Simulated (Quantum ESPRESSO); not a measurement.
# TiO2 (Anatase): band edges, effective masses and transport, part 2 of 7

Wanted: the gap, valleys, effective masses and constant-relaxation-time transport of TiO2 (Anatase).

Quantum ESPRESSO 7.5; DFT PBEsol, scalar-relativistic, plane waves, GBRV ultrasoft pseudopotentials.

So far, gap on the ground-state mesh (eV): step 2 (a first look on a coarse mesh) 2.12.

## 3. Relaxation

Band edges move by tens of meV for each per cent of volume, so cell and ions are relaxed before anything is read from the bands.

The input, relax.in:

```
&CONTROL
  calculation   = 'vc-relax'
  prefix        = 'x'
  outdir        = './tmp'
  pseudo_dir    = './pseudo'
  tprnfor       = .true.
  tstress       = .true.
  forc_conv_thr = 2.0d-05
  etot_conv_thr = 1.0d-07
  nstep         = 40
/
&SYSTEM
  ibrav       = 0
  nat         = 6
  ntyp        = 2
  ecutwfc     = 45.0
  ecutrho     = 270.0
  occupations = 'fixed'
  nbnd        = 26
/
&ELECTRONS
  conv_thr         = 1.0d-11
  mixing_beta      = 0.7
  electron_maxstep = 100
/
&IONS
/
&CELL
  press_conv_thr = 0.1
/
ATOMIC_SPECIES
 Ti     47.8670  Ti.upf
 O      15.9990  O.upf
CELL_PARAMETERS angstrom
    -1.892100000    1.892100000    4.757300000
     1.892100000   -1.892100000    4.757300000
     1.892100000    1.892100000   -4.757300000
ATOMIC_POSITIONS crystal
 Ti     0.000000000   0.000000000   0.000000000
 Ti     0.750000000   0.250000000   0.500000000
 O      0.208100000   0.208100000   0.000000000
 O      0.958100000   0.458100000   0.500000000
 O      0.541900000   0.041900000   0.500000000
 O      0.791900000   0.791900000   0.000000000
K_POINTS automatic
 8 8 8 0 0 0
```

Launch:

```console
OMP_NUM_THREADS=1 mpirun -n 4 pw.x -nk 4 -in relax.in > relax.out
```

Output:

```text
[banner, memory and clock lines left out]
Program PWSCF v.7.5

     Message from routine setup:
     using ibrav=0 with symmetry is DISCOURAGED, use correct ibrav instead

     G-vector sticks info

     bravais-lattice index     =            0
     lattice parameter (alat)  =      10.3145  a.u.
     unit-cell volume          =     459.7326 (a.u.)^3
     number of atoms/cell      =            6
     number of atomic types    =            2
     number of electrons       =        48.00
     number of Kohn-Sham states=           26
     kinetic-energy cutoff     =      45.0000  Ry
     charge density cutoff     =     270.0000  Ry
     scf convergence threshold =      1.0E-11
     mixing beta               =       0.7000
     number of iterations used =            8  plain     mixing
     energy convergence thresh.=      1.0E-07
     force convergence thresh. =      2.0E-05
     press convergence thresh. =      1.0E-01
     Exchange-correlation= SLA  PW   PSX  PSC
                           (   1   4  10   8   0   0   0)
     nstep                     =           40

     celldm(1)=  10.314510  celldm(2)=   0.000000  celldm(3)=   0.000000
     celldm(4)=   0.000000  celldm(5)=   0.000000  celldm(6)=   0.000000

     crystal axes: (cart. coord. in units of alat)
               a(1) = (  -0.346653   0.346653   0.871587 )
               a(2) = (   0.346653  -0.346653   0.871587 )
               a(3) = (   0.346653   0.346653  -0.871587 )

     reciprocal axes: (cart. coord. in units 2 pi/alat)
               b(1) = (  0.000000  1.442367  0.573666 )
               b(2) = (  1.442367  0.000000  0.573666 )
               b(3) = (  1.442367  1.442367  0.000000 )

     PseudoPot. # 1 for Ti read from file:
     ./pseudo/Ti.upf
     Pseudo is Ultrasoft + core correction, Zval = 12.0
     Using radial grid of  851 points,  6 beta functions with:
                l(1) =   0
                l(2) =   0
                l(3) =   1
                l(4) =   1
                l(5) =   2
                l(6) =   2
     Q(r) pseudized with  6 coefficients,  rinner =    1.000   1.000   1.000
                                                       1.000   1.000

     PseudoPot. # 2 for O  read from file:
     ./pseudo/O.upf
     Pseudo is Ultrasoft + core correction, Zval =  6.0
     Using radial grid of  737 points,  5 beta functions with:
                l(1) =   0
                l(2) =   0
                l(3) =   1
                l(4) =   1
                l(5) =   2
     Q(r) pseudized with  8 coefficients,  rinner =    0.900   0.900   0.900
                                                       0.900   0.900

     atomic species   valence    mass     pseudopotential
     Ti               12.00    47.86700     Ti( 1.00)
     O                 6.00    15.99900     O ( 1.00)

     16 Sym. Ops., with inversion, found ( 8 have fractional translation)

   Cartesian axes

     site n.     atom                  positions (alat units)
         1        Ti     tau(   1) = (   0.0000000   0.0000000   0.0000000  )
         2        Ti     tau(   2) = (   0.0000000   0.3466525   0.4357936  )
         3        O      tau(   3) = (  -0.0000000   0.0000000   0.3627546  )
         4        O      tau(   4) = (   0.0000000   0.3466525   0.7985481  )
         5        O      tau(   5) = (  -0.0000000   0.3466525   0.0730390  )
         6        O      tau(   6) = (   0.0000000  -0.0000000   1.3804197  )

     number of k points=    59
                       cart. coord. in units 2pi/alat
        k(    1) = (   0.0000000   0.0000000   0.0000000), wk =   0.0039062
        k(    2) = (   0.1802958   0.1802958   0.0000000), wk =   0.0156250
        k(    3) = (   0.3605917   0.3605917   0.0000000), wk =   0.0156250
        k(    4) = (   0.5408875   0.5408875   0.0000000), wk =   0.0156250
        k(    5) = (  -0.7211833  -0.7211833   0.0000000), wk =   0.0078125
        k(    6) = (   0.1802958   0.0000000   0.0717083), wk =   0.0312500
        k(    7) = (   0.3605917   0.1802958   0.0717083), wk =   0.0625000
        k(    8) = (   0.5408875   0.3605917   0.0717083), wk =   0.0625000
        k(    9) = (   0.7211833   0.5408875   0.0717083), wk =   0.0625000
        k(   10) = (   0.3605917   0.0000000   0.1434165), wk =   0.0312500
        k(   11) = (   0.5408875   0.1802958   0.1434165), wk =   0.0625000
        k(   12) = (   0.7211833   0.3605917   0.1434165), wk =   0.0625000
        k(   13) = (   0.9014791   0.5408875   0.1434165), wk =   0.0312500
        k(   14) = (   0.1802958  -0.1802958   0.1434165), wk =   0.0312500
        k(   15) = (   0.5408875   0.0000000   0.2151248), wk =   0.0312500
        k(   16) = (   0.7211833   0.1802958   0.2151248), wk =   0.0625000
[...]
Dense  grid:    34343 G-vectors     FFT dimensions: (  60,  60,  54)

     Smooth grid:    18763 G-vectors     FFT dimensions: (  48,  48,  48)

     Check: negative core charge=   -0.000005

     Initial potential from superposition of free atoms

     starting charge      45.9999, renormalised to      48.0000

     negative rho (up, down):  2.133E-03 0.000E+00
     Starting wfcs are   36 randomized atomic wfcs

     per-process dynamical memory:    54.6 Mb

     Self-consistent Calculation

     iteration #  1     ecut=    45.00 Ry     beta= 0.70
     Davidson diagonalization with overlap
     ethr =  1.00E-02,  avg # of iterations =  2.0

     negative rho (up, down):  3.217E-03 0.000E+00

     total energy              =    -367.32049865 Ry
     estimated scf accuracy    <       1.16981363 Ry

     iteration #  2     ecut=    45.00 Ry     beta= 0.70
     Davidson diagonalization with overlap
     ethr =  2.44E-03,  avg # of iterations =  6.1

     negative rho (up, down):  1.485E-03 0.000E+00

     total energy              =    -364.60778622 Ry
     estimated scf accuracy    <      24.13184713 Ry

     iteration #  3     ecut=    45.00 Ry     beta= 0.70
     Davidson diagonalization with overlap
     ethr =  2.44E-03,  avg # of iterations =  5.5

     negative rho (up, down):  1.609E-03 0.000E+00

     total energy              =    -368.02260314 Ry
     estimated scf accuracy    <       0.29487930 Ry

     iteration #  4     ecut=    45.00 Ry     beta= 0.70
     Davidson diagonalization with overlap
     ethr =  6.14E-04,  avg # of iterations =  1.0

     negative rho (up, down):  1.727E-03 0.000E+00

     total energy              =    -367.98778269 Ry
     estimated scf accuracy    <       0.18615444 Ry

     iteration #  5     ecut=    45.00 Ry     beta= 0.70
     Davidson diagonalization with overlap
     ethr =  3.88E-04,  avg # of iterations =  2.0

[...]
iteration # 11     ecut=    45.00 Ry     beta= 0.70
     Davidson diagonalization with overlap
     ethr =  3.37E-09,  avg # of iterations =  2.1

[...]
total energy              =    -367.99656334 Ry
     estimated scf accuracy    <       0.00000079 Ry

     iteration # 12     ecut=    45.00 Ry     beta= 0.70
     Davidson diagonalization with overlap
     ethr =  1.65E-09,  avg # of iterations =  2.5

[...]
total energy              =    -367.99656343 Ry
     estimated scf accuracy    <       0.00000009 Ry

     iteration # 13     ecut=    45.00 Ry     beta= 0.70
     Davidson diagonalization with overlap
     ethr =  1.77E-10,  avg # of iterations =  3.6

     negative rho (up, down):  2.157E-03 0.000E+00

     total energy              =    -367.99656344 Ry
     estimated scf accuracy    <          1.6E-09 Ry

     iteration # 14     ecut=    45.00 Ry     beta= 0.70
     Davidson diagonalization with overlap
     ethr =  3.28E-12,  avg # of iterations =  4.6

     negative rho (up, down):  2.157E-03 0.000E+00

     total energy              =    -367.99656345 Ry
     estimated scf accuracy    <          5.5E-12 Ry

     iteration # 15     ecut=    45.00 Ry     beta= 0.70
     Davidson diagonalization with overlap
     ethr =  1.00E-13,  avg # of iterations =  3.0

     negative rho (up, down):  2.157E-03 0.000E+00

     total energy              =    -367.99656345 Ry
     estimated scf accuracy    <          1.8E-11 Ry

     iteration # 16     ecut=    45.00 Ry     beta= 0.70
     Davidson diagonalization with overlap
     ethr =  1.00E-13,  avg # of iterations =  1.2

     negative rho (up, down):  2.157E-03 0.000E+00

     total energy              =    -367.99656345 Ry
     estimated scf accuracy    <          6.4E-12 Ry

     iteration # 17     ecut=    45.00 Ry     beta= 0.70
     Davidson diagonalization with overlap
     ethr =  1.00E-13,  avg # of iterations =  1.2

     negative rho (up, down):  2.157E-03 0.000E+00

     total energy              =    -367.99656345 Ry
     estimated scf accuracy    <          2.7E-13 Ry

     iteration # 18     ecut=    45.00 Ry     beta= 0.70
     Davidson diagonalization with overlap
     ethr =  1.00E-13,  avg # of iterations =  1.0

     negative rho (up, down):  2.157E-03 0.000E+00

     End of self-consistent calculation

[...]
k = 0.5426 0.5426-0.0000 (  2325 PWs)   bands (ev):

[...]
k = 0.1809-0.1809 0.1429 (  2338 PWs)   bands (ev):

[...]
k = 0.5426-0.0000 0.2143 (  2332 PWs)   bands (ev):

[...]
k = 0.1809-0.3617 0.2143 (  2340 PWs)   bands (ev):

[...]
k =-0.5426 0.1809-0.2857 (  2335 PWs)   bands (ev):

[...]
k =-0.3617 0.3617-0.2857 (  2346 PWs)   bands (ev):

[...]
k = 0.7235 0.7235 0.1429 (  2334 PWs)   bands (ev):

[...]
k =-0.0000-0.0000 0.1429 (  2339 PWs)   bands (ev):

[...]
k = 0.5426 0.3617 0.2143 (  2332 PWs)   bands (ev):

[...]
k = 0.7235 0.5426 0.2143 (  2331 PWs)   bands (ev):

[...]
k = 0.0000-0.1809 0.2143 (  2341 PWs)   bands (ev):

[...]
k = 0.7235 0.3617 0.2857 (  2332 PWs)   bands (ev):

[...]
k = 0.9043 0.5426 0.2857 (  2336 PWs)   bands (ev):

[...]
k = 0.0000-0.3617 0.2857 (  2346 PWs)   bands (ev):

[...]
k = 0.1809-0.1809 0.2857 (  2338 PWs)   bands (ev):

[...]
k =-0.0000 0.7235-0.1429 (  2339 PWs)   bands (ev):

[...]
k =-0.0000 0.5426-0.0714 (  2338 PWs)   bands (ev):

[...]
k = 0.1809 0.7235-0.0714 (  2344 PWs)   bands (ev):

[...]
k =-0.0000 0.3617 0.0000 (  2327 PWs)   bands (ev):

[...]
k = 0.1809 0.5426-0.0000 (  2329 PWs)   bands (ev):

[...]
k = 0.3617 0.7235-0.0000 (  2332 PWs)   bands (ev):

[...]
k =-0.9043-0.5426-0.0000 (  2332 PWs)   bands (ev):

[...]
k = 0.7235 0.7235 0.2857 (  2340 PWs)   bands (ev):

[...]
k =-0.0000-0.0000 0.2857 (  2347 PWs)   bands (ev):

[...]
k = 0.0000-0.1809 0.3572 (  2345 PWs)   bands (ev):

[...]
k =-1.4469-0.3617-0.1429 (  2348 PWs)   bands (ev):

[...]
k =-1.2661-0.1809-0.1429 (  2358 PWs)   bands (ev):

[...]
k =-0.0000 0.9043-0.0714 (  2347 PWs)   bands (ev):

[...]
k =-1.2661-0.3617-0.0714 (  2350 PWs)   bands (ev):

[...]
k =-0.0000 0.7235 0.0000 (  2354 PWs)   bands (ev):

[...]
10.6486  10.6692

          k = 0.1809 0.9043 0.0000 (  2352 PWs)   bands (ev):

[...]
10.3743  10.5299

          k =-1.0852-0.3617-0.0000 (  2336 PWs)   bands (ev):

[...]
10.3643  10.3643

          k = 0.0000 0.0000 0.4286 (  2320 PWs)   bands (ev):

[...]
9.5711   9.8579

          k =-1.4469-0.1809-0.0714 (  2354 PWs)   bands (ev):

[...]
9.8086  10.0489

          k = 0.0000 1.0852-0.0000 (  2340 PWs)   bands (ev):

[...]
-9.6953  -9.3523  -9.0431  -8.8545   2.6341   3.4937   3.5611   3.7587
     4.6103   4.8786   4.9859   5.7318   5.9301   6.5480   6.5956   6.6070
    10.0727  10.6355

          k =-1.2661-0.1809-0.0000 (  2358 PWs)   bands (ev):

   -48.7869 -48.7869 -25.2679 -25.2679 -25.1861 -25.1861 -25.0801 -25.0801
    -9.6113  -9.6113  -8.9952  -8.9952   3.1069   3.1069   3.6467   3.6467
     4.8665   4.8665   5.6988   5.6988   6.2436   6.2436   6.7167   6.7167
    10.0745  10.0745

          k =-1.4469-1.4469-0.5715 (  2332 PWs)   bands (ev):

   -48.7874 -48.7874 -25.2238 -25.2238 -25.2049 -25.2049 -25.0819 -25.0819
    -9.7294  -9.7294  -9.0590  -9.0590   3.4599   3.4599   3.5016   3.5016
     5.1556   5.1556   5.8741   5.8741   5.9739   5.9739   7.1312   7.1312
     9.7125   9.7125

     highest occupied, lowest unoccupied level (ev):     7.2067    9.3507

!    total energy              =    -367.99656345 Ry
     estimated scf accuracy    <          9.0E-14 Ry

     The total energy is the sum of the following terms:
     one-electron contribution =    -160.10962494 Ry
     hartree contribution      =     101.02317536 Ry
     xc contribution           =     -64.53842353 Ry
     ewald contribution        =    -244.37169033 Ry

     convergence has been achieved in  18 iterations

     negative rho (up, down):  2.157E-03 0.000E+00

     Forces acting on atoms (cartesian axes, Ry/au):

     atom    1 type  1   force =     0.00000000    0.00000000    0.00000000
     atom    2 type  1   force =     0.00000000    0.00000000   -0.00000000
     atom    3 type  2   force =    -0.00000000   -0.00000000   -0.00000325
     atom    4 type  2   force =    -0.00000000   -0.00000000   -0.00000325
     atom    5 type  2   force =     0.00000000   -0.00000000    0.00000325
     atom    6 type  2   force =     0.00000000   -0.00000000    0.00000325

     Total force =     0.000006     Total SCF correction =     0.000000

     Computing stress (Cartesian axis) and pressure

     negative rho (up, down):  2.157E-03 0.000E+00
          total   stress  (Ry/bohr**3)                   (kbar)     P=        0.03
   0.00000044  -0.00000000  -0.00000000            0.06       -0.00       -0.00
  -0.00000000   0.00000044  -0.00000000           -0.00        0.06       -0.00
  -0.00000000  -0.00000000  -0.00000028           -0.00       -0.00       -0.04

     XML data file, charge density, pseudopotentials, collected wavefunctions
```

The job ended after 7.2 min (4 MPI ranks of Arm Neoverse V1, shared host; peak memory 0.12 GiB; 29 min of CPU time).

The steps of the relaxation:

```tsv
step	energy less that of the first step (eV)	largest force (eV/Å)	volume (Å³)
1	0.0000	0.0021	68.13
2	-0.0008	0.0056	67.86
3	-0.0010	0.0108	67.86
4	-0.0010	0.0201	67.88
5	-0.0011	0.0230	67.90
6	-0.0012	0.0172	67.94
7	-0.0012	0.0065	67.96
8	-0.0012	0.0008	67.96
9	-0.0012	0.0000	67.95
10	-0.0011	0.0001	67.95
```

```tsv
conventional cell, symmetrised	before	after	change
a (Å)	3.784	3.772	-0.3 %
b (Å)	3.784	3.772	-0.3 %
c (Å)	9.515	9.551	+0.4 %
volume (Å³/atom)	11.35	11.33	-0.3 %
```

The relaxed structure:

```cif
data_structure
_symmetry_space_group_name_H-M 'P 1'
_symmetry_Int_Tables_number 1
_cell_length_a 5.4698
_cell_length_b 5.4698
_cell_length_c 5.4698
_cell_angle_alpha 139.657
_cell_angle_beta 139.657
_cell_angle_gamma 58.374
_cell_volume 67.95
loop_
_atom_site_label
_atom_site_type_symbol
_atom_site_fract_x
_atom_site_fract_y
_atom_site_fract_z
_atom_site_occupancy
Ti1 Ti 0.00000 0.00000 0.00000 1
Ti2 Ti 0.75000 0.25000 0.50000 1
O3 O 0.20762 0.20762 0.00000 1
O4 O 0.95762 0.45762 0.50000 1
O5 O 0.54238 0.04238 0.50000 1
O6 O 0.79238 0.79238 0.00000 1
```

Numbers from this step:

- free energy: -5006.8483 eV
- energy per atom: -834.4747 eV
- volume per atom: 11.33 Å³
- pressure: 0.002667 GPa
- gap on the ground-state mesh: 2.144 eV

The cell shrank by 0.3 % in volume.

[end of part 2 of 7]

[Launcher and loader lines and one remark on files are left out of these logs.]

[Logs are printed without paths, hosts, clocks, repeated set-up lines and the standing remarks that a program may print on its own settings, such as how far it seeks lower states.]

[Hosts, paths, dates, database ids (printed as entryN), source tags and the programs' standing remarks are cut or masked in the printed files.]
